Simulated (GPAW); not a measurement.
# Quasiparticle renormalisation factor of cubic SrTiO₃ from the valence density and ε∞

An electron or hole added to a crystal is dressed by the polarisation it causes. The factor $Z$ gives the share of its spectral weight left in the main photoemission peak. It also scales the self-energy correction to a band energy in a linearised GW calculation. For cubic perovskite SrTiO₃, we ask how large $Z$ is near the gap if the only facts used about the material are its valence-electron density and its electronic dielectric constant.

## From one pole to Z

Expanding the self-energy $\Sigma$ to first order about the band energy $\varepsilon$ gives

$$Z=\frac{1}{1-\Sigma'},\qquad \Sigma'=\left.\frac{\partial\,\mathrm{Re}\,\Sigma}{\partial E}\right|_{E=\varepsilon}.$$

Bare exchange does not depend on energy, so only the correlation part $\Sigma^c$ contributes. It comes from the screened interaction less the bare one, $v(q)[\epsilon^{-1}(q,\omega)-1]$, with $v(q)=4\pi e^2/q^2$ and $e^2$ short for $e^2/4\pi\varepsilon_0$.

The first approximation treats the crystal as homogeneous, with a single excitation at each wavenumber:

$$\epsilon^{-1}(q,\omega)-1=\frac{\omega_p^2}{\omega^2-\tilde\omega_q^2},\qquad \tilde\omega_q=\frac{\omega_p}{\sqrt{1-1/\epsilon(q)}}.$$

The numerator gives the correct high-frequency limit, and the static limit fixes $\tilde\omega_q$.

The second approximation is a model for the static screening:

$$\epsilon(q)=1+\left[\frac{1}{\varepsilon_\infty-1}+\frac{q^2}{q_{TF}^2}+\left(\frac{\hbar^2q^2/2m_0}{\hbar\omega_p}\right)^2\right]^{-1}.$$

The first term enforces $\epsilon(0)=\varepsilon_\infty$. The second is Thomas-Fermi screening, and the third gives the free-electron limit at large $q$.

With this interaction, $\Sigma^c$ has poles at $\varepsilon'+\hbar\tilde\omega_q$ for empty intermediate states $\varepsilon'$ and at $\varepsilon'-\hbar\tilde\omega_q$ for filled ones. Their weight is $v(q)(1-1/\epsilon)\hbar\tilde\omega_q/2$. Near the gap both kinds give a negative slope, with denominator $(\hbar\tilde\omega_q+|\varepsilon'-\varepsilon|)^2$.

The third approximation replaces $|\varepsilon'-\varepsilon|$ by the free recoil $\hbar^2q^2/2m_0$. The sum over states then closes to one, and the angular integral leaves

$$-\Sigma'=\frac{2e^2}{\pi}\int_0^\infty dq\,\frac{(1-1/\epsilon)\,\hbar\tilde\omega_q}{2\left(\hbar\tilde\omega_q+\hbar^2q^2/2m_0\right)^2}.$$

## Numbers for SrTiO₃

The measured cell used here goes back to the Crystallography Open Database, the source of starting structures for one or more of the runs.

| quantity | symbol | value | unit | origin |
| --- | --- | --- | --- | --- |
| volume of the cell | $V$ | 59.56 | Å³ | from the cell |
| valence electrons in the cell: 1 Sr × 2 + 1 Ti × 4 + 3 O × 6 | $N$ | 24 | – | counted from the periodic table |
| origin of the cell | $\text{cell}$ | measured (diffraction) | – | structure |
| k-point mesh of the calculation | $\mathbf{k}$ | 4×4×4 | – | setting of the run |
| electronic dielectric constant with local fields from a separate response run (10×10×10 mesh), mean | $\varepsilon_\infty$ | 5.588 | – | computed [1] |
| Kohn-Sham gap on the mesh | $E_g$ | 1.901 | eV | computed [2] |
| frequency treatment of the reference | $\omega$ | full frequency, Hilbert transform | – | setting of the run |

[1] Computed: GPAW 26.7.0, DFT, PBE, plane-wave PAW (GPAW data sets), scalar-relativistic, linear-response TDDFT, optical limit.

[2] Computed: GPAW 26.7.0, G0W0 on PBE, plane waves, PAW.

Constants: $\hbar^2/2m_0$ = 3.81 eV Å²; $e^2/4\pi\varepsilon_0$ = 14.4 eV Å; $a_B$ = 0.52918 Å.

The valence density is

$$n=\frac{N}{V}=\frac{24}{59.56\ \text{Å}^3}=0.4030\ \text{Å}^{-3}.$$

The free-electron plasma energy follows from $(\hbar\omega_p)^2=8\pi n\,e^2\,\hbar^2/2m_0$:

$$\hbar\omega_p=\sqrt{10.13\ \text{Å}^{-3}\times14.40\ \text{eV Å}\times3.810\ \text{eV Å}^2}=23.57\ \text{eV}.$$

The Thomas-Fermi wavenumber is

$$q_{TF}=\sqrt{\frac{4(3\pi^2n)^{1/3}}{\pi a_B}}=\sqrt{\frac{4\times(11.93\ \text{Å}^{-3})^{1/3}}{1.662\ \text{Å}}}=2.345\ \text{Å}^{-1}.$$

The integral is done by the midpoint rule with intervals of $0.5\ \text{Å}^{-1}$. At the first midpoint, $q=0.25\ \text{Å}^{-1}$, the recoil is $3.81\times0.25^2=0.238$ eV, and

$$\epsilon=1+\left[\frac{1}{5.588-1}+\frac{0.25^2}{2.345^2}+\left(\frac{0.238}{23.57}\right)^2\right]^{-1},\qquad \frac1\epsilon=0.187,$$

$$\hbar\tilde\omega=\frac{23.57\ \text{eV}}{\sqrt{1-0.187}}=26.1\ \text{eV},$$

$$\frac{(1-0.187)\times26.1}{2\,(26.1+0.238)^2}=0.0153\ \text{eV}^{-1}.$$

The other rows follow in the same way.

model screening and integrand at the centres of intervals of 0.5 1/Å (from the model's formulas):

| q (1/Å) | 1/ε | ħω̃ (eV) | recoil (eV) | integrand (1/eV) |
| --- | --- | --- | --- | --- |
| 0.25 | 0.187 | 26.1 | 0.238 | 0.0153 |
| 0.75 | 0.247 | 27.2 | 2.14 | 0.0119 |
| 1.25 | 0.361 | 29.5 | 5.95 | 0.00750 |
| 1.75 | 0.505 | 33.5 | 11.7 | 0.00406 |
| 2.25 | 0.644 | 39.5 | 19.3 | 0.00203 |
| 2.75 | 0.755 | 47.6 | 28.8 | 9.99×10⁻⁴ |
| 3.25 | 0.835 | 58.0 | 40.2 | 4.96×10⁻⁴ |
| 3.75 | 0.888 | 70.4 | 53.6 | 2.56×10⁻⁴ |
| 4.25 | 0.923 | 84.9 | 68.8 | 1.38×10⁻⁴ |

The last column adds up to $0.0427\ \text{eV}^{-1}$. Its terms roughly halve from row to row at the end, so the part of the integral left out is below one per cent. Then

$$-\Sigma'=\frac{2\times14.40\ \text{eV Å}}{\pi}\times0.0427\ \text{eV}^{-1}\times0.5\ \text{Å}^{-1}=0.196,$$

$$Z=\frac{1}{1+0.196}=0.836.$$

The missing weight belongs to states in which the hole or electron is accompanied by an excitation of the valence charge. For a hole, the model places the long-wave excitation below the valence peak by

$$\hbar\tilde\omega_0=\frac{23.57\ \text{eV}}{\sqrt{1-1/5.588}}=26.0\ \text{eV}.$$

## Against a full-frequency calculation

The reference is a computed one: G₀W₀ on PBE, with the full frequency dependence of the screening.

| quantity | model | reference value | unit | model less reference |
| --- | --- | --- | --- | --- |
| Z, against G₀W₀ at the valence-band top | 0.836 | 0.721 (a) | – | +0.115 (+16.0 %) |
| Z, against the conduction-band bottom | 0.836 | 0.744 (a) | – | +0.0920 (+12.4 %) |
| slope, against the mean of the two edges | 0.196 | 0.366 (a) | – | −0.170 (−46 %) |

(a) Full calculation, as in [2].

The estimate of $Z$ is too high by 16.0 % at the valence-band top and by 12.4 % at the conduction-band bottom. The slope is the stricter test, because the one in the denominator of $Z$ hides much of the error. The model finds only about half the reference slope.

## What the miss says about SrTiO₃

The sign of the miss can be argued from the pole model itself. Suppose the screening at one small $q$ is shared among several excitations $\omega_i$, with static shares $a_i$. The two limits used above require

$$\sum_i a_i=1-\frac1\epsilon,\qquad \sum_i a_i\omega_i^2=\omega_p^2,$$

and, with the recoil neglected, the integrand becomes $\sum_i a_i/(2\hbar\omega_i)$. Since $1/\omega$ is a convex function of $\omega^2$, any spread of the excitations raises this sum. A single pole therefore gives the smallest slope compatible with the two limits.

In SrTiO₃ the spread is wide. The Kohn-Sham gap is 1.901 eV, and transitions from oxygen 2p to titanium 3d states begin far below the model's pole, while other valence excitations lie well above them. If this were the only cause of the miss, and raised the integrand by the same factor at every $q$, the long-wave screening would have to act as though its energy were about 14 eV instead of 26 eV. That the spread accounts for most of the miss is a conjecture; the direction of its effect at small $q$, where most of the slope arises, follows from the argument above.

The other inputs are too weak to explain the miss alone, or act in the wrong direction:

- **Dielectric constant.** At long wavelength the integrand varies as $(1-1/\varepsilon_\infty)^{3/2}$. A change of 10 % in $\varepsilon_\infty$ alters it by only about 3 %. The reference also builds its screening from PBE states, so an error of PBE itself is largely shared.
- **Recoil.** The first two intervals supply more than half of the sum, and there the recoil is less than a tenth of the pole energy. Removing it would raise their contributions by less than a fifth. It matters more at larger $q$: leaving it out of every row would raise the whole sum by roughly a third, still well short of the factor of nearly two that is missing.
- **Semicore electrons.** The reference treats the shallow semicore shells of strontium and titanium as valence. Counting them in the model would add screening at large $q$, but it would also raise $\omega_p$ and so lower the long-wave part of the slope, which weighs more. Within a one-pole model this would widen the miss.
- **The reference.** Its $4\times4\times4$ mesh samples the important small-$q$ region coarsely, so the last digit of its $Z$ deserves little weight. An error large enough to explain a factor of nearly two in the slope is unlikely.

The reference also separates the two edges by 0.023 in $Z$. A homogeneous model cannot do this, since it does not distinguish oxygen-like from titanium-like states.

Density and $\varepsilon_\infty$ thus place $Z$ a little above 0.8, which is best read as an upper estimate for this oxide. Used in a linearised GW step, it would make the correction at the valence edge about 16 % too large. Both values of $Z$ are purely electronic: the soft polar lattice mode of SrTiO₃ and its coupling to carriers enter neither, so neither should be compared directly with the weight of a photoemission peak resolved on the scale of phonon energies.

Wall times in the study that this comes from, which may hold more runs than are used here (GPAW, PBE, SrTiO3, 5 atoms), on shared hosts:

| run | k-mesh | cutoff | bands | screening cutoff | frequencies | local-field cutoff | hardware | wall time |
| --- | --- | --- | --- | --- | --- | --- | --- | --- |
| states at fixed density | 4×4×4 | 600 eV | 323 | – | – | – | 4 MPI ranks of Intel Xeon Platinum 8559C (Emerald Rapids) | 21 s |
| G0W0 | 4×4×4 | 600 eV | 313 | 175 eV | full frequency | – | 4 MPI ranks of Intel Xeon Platinum 8559C (Emerald Rapids) | 5.6 min |
| SCF | 6×6×6 | 450 eV | – | – | – | – | 1 thread of Intel Xeon Platinum 8259CL at 2.50GHz (Skylake/Cascade Lake) | 14 s |
| states at fixed density | 10×10×10 | 450 eV | – | – | – | – | 1 thread of Intel Xeon Platinum 8259CL at 2.50GHz (Skylake/Cascade Lake) | 46 s |
| dielectric function | 10×10×10 | 450 eV | – | – | – | 60 eV | 1 thread of Intel Xeon Platinum 8259CL at 2.50GHz (Skylake/Cascade Lake) | 16 s |

Each time is that of one step. Some steps read the files of earlier runs, which need not all be listed here.
